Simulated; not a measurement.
# Charge state 0 of V_F in K2LiAlF6 (Fm-3m), part 2 of 2

How does the lattice of K2LiAlF6 (Fm-3m) respond to V_F at charge 0, and which states lie at the filling edge? The model is a cell of 40 host atoms with 1 F taken out.

Plane-wave PAW DFT, PBEsol; relaxation and single points of a defect supercell.

So far: Set-up; Relaxation, PBEsol.

### 3. Single point on the relaxed structure

Level of this step: plane-wave PAW DFT, PBEsol; single point of a neutral defect supercell on the structure relaxed with PBEsol; PAW set soft_1.

This run also reports how far each state near the gap is spread, and the spin density at the nuclei.

The input, q0_M1.point/input.yaml:

```yaml
crystal:
  checkpoint: "../q0_M1.relax.run"
  host: checkpoint
basis:
  ecutwfc: 420
  xc_grid: 2
hamiltonian:
  xc: pbesol
  pseudopotentials: { kind: paw, paw: { folder: soft_1 }, xc_functional: pbe }
kpoints:
  mp_grid: { grid: [1, 1, 1], shift: [0.25, 0.25, 0.25] }
magnetization:
  spin_polarized: true
  initial_magnetization: 1
  spin_locking: { lock_magnetization: hard }
scf:
  occupations: { method: fixed }
  max_iter: 100
output:
  forces: true
  eigenvalues: true
  charged_corrections:
    epsilon: 2.12
    static_epsilon: 7.86
    defect_position: [0.5, 0.23308, 0.5]
  eigenstates: { localisation: true }
  populations: true
  efg: {}
checkpoint:
  read: "../q0_M1.relax.run"
  write: "../q0_M1.point.run"
  compress: false
  write_wavefunctions: false
  write_every: 100000
```

On the command line:

```bash
> dft run input.yaml --threads 8 --pin off --max-ram 15073MiB --backend cpu --events-out ev --progress --plain --runs-dir out
```

Numbers of over 12 decimals in the logs are rounded to 6 here.

What it wrote:

```text
[...]
crystal.checkpoint: the structure is that of <dir>, a `relax` run, at its step 5: its result, under pbesol at a charge of 0 e; 39 atoms read, 0 with a starting moment; crystal.structure_sha256 for this input is
[...]
Crystal: 39 atoms, lattice volume = 481.037 Å³
Basis set: ecut = 420 eV, 9435 PW (Γ), exchange–correlation on 108×108×108 points (8 copies of the dense FFT grid, shifted against one another)
Bands: 168, of which v1, the nominal top of the filled ones, is band 129 counted from 1 (128 counted from 0)
Symmetry: 1 space group operations
[...]
k-points: 1
[...]
Stability of the state it starts from, as read at its close in the collinear treatment: not read negative (Ritz values of 1 − χ₀K, real part plus size of imaginary part, from 1.1 to 1.5, by its mixing steps under no symmetry); [...]
Starting moments: Σ|m| = 1 μB on 39 of 39 sites; this step starts from the density that it was given
[...]
SCF iter   1: F=—  HF=-33506.786765 eV  |F-HF|=—  |Δ(HF+E_count)|=         —  Δρ=1.34e-6 (↑1.30e-6 ↓1.34e-6)  dr2=1.87e-8  dr2_m=8.19e-11  M=1.000 μB ∫|m|=1.012 μB  β_m=0.30  ethr=2.31e-11  ⟨swp⟩=3.5  Hψ=821  notcnv=0
[...]
SCF iter   2: F=-33506.786765 eV  HF=-33506.786765 eV  |F-HF|=6.77e-9  |Δ(HF+E_count)|=   3.25e-9  Δρ=8.34e-7 (↑8.03e-7 ↓8.34e-7)  dr2=8.11e-9  dr2_m=4.49e-11  M=1.000 μB ∫|m|=1.012 μB  ethr=7.30e-12  ⟨swp⟩=2.0  Hψ=601  notcnv=0
SCF 1 converged in 2 iterations: F = -33506.786765 eV  dr2 = 8.11e-9
[...]
SCF converged after 2 iterations
[...]
Magnetization: 1.0000 μB (129.0000 up, 128.0000 down)
Absolute magnetization: 1.0141 μB (∫|ρ↑−ρ↓|, with the PAW one-centre terms)
[...]
Per-site moments (μB) at R_I (Å): [(0.010963, 1.141218), (0.000491452, 1.138343), (0.010947, 1.141181), [... 36 left out ...]
Free energy (F): -33506.786765 eV
[...]
Internal energy: -33506.786765 eV  (E = F + TS)
E sigma→0 (E₀):  -33506.786765 eV
Fermi energy:    7.406471 (↑ 7.406471, ↓ 1.972783) eV
[...]
--- Forces (eV/Å), atoms counted from 1 ---
  atom   1  K     -0.00225693    -0.00071472     0.00204354
  atom   2  K      0.00022922    -0.00028427    -0.00015363
  atom   3  K      0.00215052     0.00002418    -0.00252573
  [... 1 atom left out ...]
  atom   5  K     -0.00256521    -0.00014229    -0.00224499
  [... 1 atom left out ...]
  atom   7  K      0.00168699    -0.00036471     0.00276968
  [... 4 atoms left out ...]
  atom  12  Li     0.00265571    -0.00366309    -0.00034437
  [... 2 atoms left out ...]
  atom  15  Al    -0.00124327     0.01313517    -0.00186248
  [... 3 atoms left out ...]
  atom  19  F      0.00038393    -0.00384878    -0.00005874
  [... 3 atoms left out ...]
  atom  23  F      0.00046562    -0.00315662    -0.00062155
  [... 1 atom left out ...]
  atom  25  F      0.00190388    -0.00278745     0.00003286
  [... 12 atoms left out ...]
  atom  38  F      0.00039284    -0.00346474     0.00197517
  [... 1 atom left out ...]
  max |Σ_I F_I| component: 4.52e-5 eV/Å
--- PAW observables at the nuclei: V_zz in 10²¹ V/m², potentials from the cell's mean, atoms counted from 1 ---
  atom   1  K  V_zz =    +0.319666   η = 0.3726   by run symmetry: allowed
            electrostatic potential = -2065.609118 V   contact ρ = 34984.532510 e/Å³   contact ρ_s (e/Å³): all electrons +0.464886, valence +0.464598
  [... 2 lines on atoms farther from the defect left out ...]
  atom   3  K  V_zz =    +0.316565   η = 0.3852   by run symmetry: allowed
[...]
atom   5  K  V_zz =    +0.267400   η = 0.1090   by run symmetry: allowed
[...]
atom   7  K  V_zz =    +0.256710   η = 0.0729   by run symmetry: allowed
[...]
atom  12  Li V_zz =    +0.016855   η = 0.0725   by run symmetry: allowed
[...]
atom  15  Al V_zz =    -0.052957   η = 0.2452   by run symmetry: allowed
[...]
atom  19  F  V_zz =    +6.884394   η = 0.1084   by run symmetry: allowed
[...]
atom  23  F  V_zz =    +6.884500   η = 0.1081   by run symmetry: allowed
[...]
atom  25  F  V_zz =    +6.868314   η = 0.0955   by run symmetry: allowed
[...]
atom  38  F  V_zz =    +6.868562   η = 0.0957   by run symmetry: allowed
[...]
--- Band table (eV) ---
[...]
--- Löwdin populations: 39 sites ---
  site symbol       q [e]    m [muB]
     0      K      8.1470     0.0382
     1      K      8.1233     0.0066
     2      K      8.1470     0.0382
  [... 1 atom left out ...]
     4      K      8.1443     0.0360
  [... 1 atom left out ...]
     6      K      8.1416     0.0328
  [... 4 atoms left out ...]
    11     Li      2.2251     0.0640
  [... 2 atoms left out ...]
    14     Al      1.9935     0.5104
  [... 3 atoms left out ...]
    18      F      7.6023     0.0260
  [... 3 atoms left out ...]
    22      F      7.6023     0.0260
  [... 1 atom left out ...]
    24      F      7.6024     0.0267
  [... 12 atoms left out ...]
    37      F      7.6024     0.0267
  [... 1 atom left out ...]
  spilling = 0.005234 (of n_electrons = 257.000000)
```

Elapsed: 9.3 s, on 8 threads of Arm Neoverse N1, shared host; peak memory 1.1 GiB; 59 s of CPU time.

From eigenstates.tsv, first k-point; energies on the run's zero. The participation number counts the atoms that a state is spread over, of 39; bands count from 0.

```csv
spin,band,energy (eV),occupation,participation,largest share on,share
down,122,1.824,1.00,11.7,F28,0.11
down,123,1.867,1.00,12.1,F32,0.10
down,124,1.923,1.00,16.1,F22,0.09
down,125,1.924,1.00,13.2,F29,0.13
down,126,1.946,1.00,19.9,F20,0.07
down,127,1.973,1.00,14.9,F25,0.09
down,128,9.021,0.00,8.1,Al15,0.30
down,129,10.806,0.00,37.0,Al15,0.05
down,130,11.715,0.00,28.5,Li12,0.08
down,131,11.800,0.00,32.1,K1,0.05
down,132,12.248,0.00,34.3,K7,0.05
up,123,1.856,1.00,12.0,F32,0.11
up,124,1.920,1.00,17.1,F22,0.09
up,125,1.923,1.00,13.2,F29,0.13
up,126,1.940,1.00,18.4,F27,0.07
up,127,1.964,1.00,19.2,F17,0.07
up,128,7.407,1.00,5.7,Al15,0.38
up,129,10.649,0.00,37.3,K7,0.04
up,130,11.424,0.00,17.9,Li12,0.14
up,131,11.649,0.00,29.1,K1,0.07
up,132,12.038,0.00,24.3,K7,0.09
up,133,12.248,0.00,31.9,K5,0.05
```

Under PBEsol at one point at (¼, ¼, ¼), the highest filled state is spin up, spread over 6 of 39 atoms, and the lowest empty one, 1.61 eV above it, is spin down, spread over 8 of 39 atoms.

Löwdin populations of the atoms near the centre, and their excess over far atoms of the same element, which can also hold differences between inequivalent host sites (the log counts sites from 0):

```csv
atom,distance from the centre (Å),electrons,excess
Al15,1.84,1.993,0.335
Li12,2.23,2.225,0.042
F19,2.61,7.602,0.002
F23,2.62,7.602,0.002
F38,2.62,7.602,0.002
F25,2.62,7.602,0.002
K7,2.77,8.142,0.017
K3,2.77,8.147,0.022
```

The largest moments in the atoms' spheres: Al15 0.05, F25 0.02, F38 0.02, F19 0.02, F23 0.02, K1 0.01 μB.

Isotropic hyperfine couplings from the contact spin densities (Fermi contact term with core polarisation, no dipolar part), the largest:

```csv
atom,isotope,distance from the centre (Å),contact spin density (e/Å³),A (MHz)
Al15,27Al,1.84,3.88,669.8
F19,19F,2.61,0.616,384.2
F23,19F,2.62,0.616,384.1
F25,19F,2.62,0.596,371.8
F38,19F,2.62,0.596,371.8
F24,19F,2.95,0.122,76.0
F18,19F,2.95,0.122,76.0
F28,19F,2.94,0.0982,61.2
F39,19F,2.95,0.0982,61.2
F35,19F,3.67,0.0581,36.2
```

### 4. A series in cutoff

q0_M1.s0/input.yaml, as its differences from q0_M1.point/input.yaml of step 3:

```diff
@@ -4,3 +4,3 @@
 basis:
-  ecutwfc: 420
+  ecutwfc: 200
   xc_grid: 2
@@ -25,8 +25,4 @@
     defect_position: [0.5, 0.23308, 0.5]
-  eigenstates: { localisation: true }
-  populations: true
-  efg: {}
 checkpoint:
-  read: "../q0_M1.relax.run"
-  write: "../q0_M1.point.run"
+  write: "../q0_M1.s0.run"
   compress: false
```

Single points on the same structure, on Arm Neoverse N1, shared host:

```csv
setting,threads,energy less the last (eV),largest force (eV/Å),SCF cycles,time,peak memory (GiB)
200,8,193.8885,0.593,11,6 s,0.56
300,8,10.2260,0.111,12,10 s,0.80
380,8,0.5498,0.011,12,13 s,1.0
460,8,0.0393,0.014,12,14 s,1.3
520,8,0.0309,0.014,12,18 s,1.5
800,8,0.0000,0.012,12,30 s,2.4
```

### 5. Summary of results

* charge: 0
* total moment: 1.00 μB, locked in the input
* energy gained in the first finished relaxation of this state as set up: 0.67 eV, from the randomly displaced start
* largest displacement from the ideal sites: 0.15 Å
* atoms nearest to the centre: Al 1.84, Li 2.23, F 2.61, F 2.62, F 2.62, F 2.62 Å
* highest filled state at the first k-point: spin up, spread over 6 of 39 atoms
* lowest empty state at the first k-point: 1.61 eV above it, spin down, spread over 8 of 39 atoms
* largest contact hyperfine coupling: 670 MHz (27Al, Al15)

**Reading.** At charge 0 the cell relaxes by 0.67 eV from its start (a figure that depends in part on that start) in its first finished relaxation; after the last one (PBEsol) atoms stand up to 0.15 Å from the ideal sites; at the first k-point the highest filled state is spread over 6 of 39 atoms and the lowest empty one lies 1.61 eV above it. place-levels (PBEsol) holds charge 0 at 1 μB, and puts (+1/0) at 5.55 eV and (0/−1) at 6.52 eV above the valence top, with a gap of 7.69 eV. The energy fell by 0.674 eV from the randomly displaced start; against the sites as typed, Li12 ends farthest off, by 0.15 Å, once the mean shift is taken out. Limits: one k-point off the zone centre stands for the whole zone; the images are only 7.8 Å apart; PBEsol makes the gap too small and tends to spread out bound carriers.

[Logs are printed without paths, hosts, clocks, repeated set-up lines and the standing remarks that a program may print on its own settings, such as how far it seeks lower states.]

[Hosts, paths, dates, database ids (printed as entryN), source tags and the programs' standing remarks are cut or masked in the printed files.]

[A defect's name tells the site on which it was built; relaxed atoms can leave that site.]

[For some hosts the program warned that the k-mesh of the response run may be too coarse for force constants and the static dielectric constant; such warnings are not shown here.]
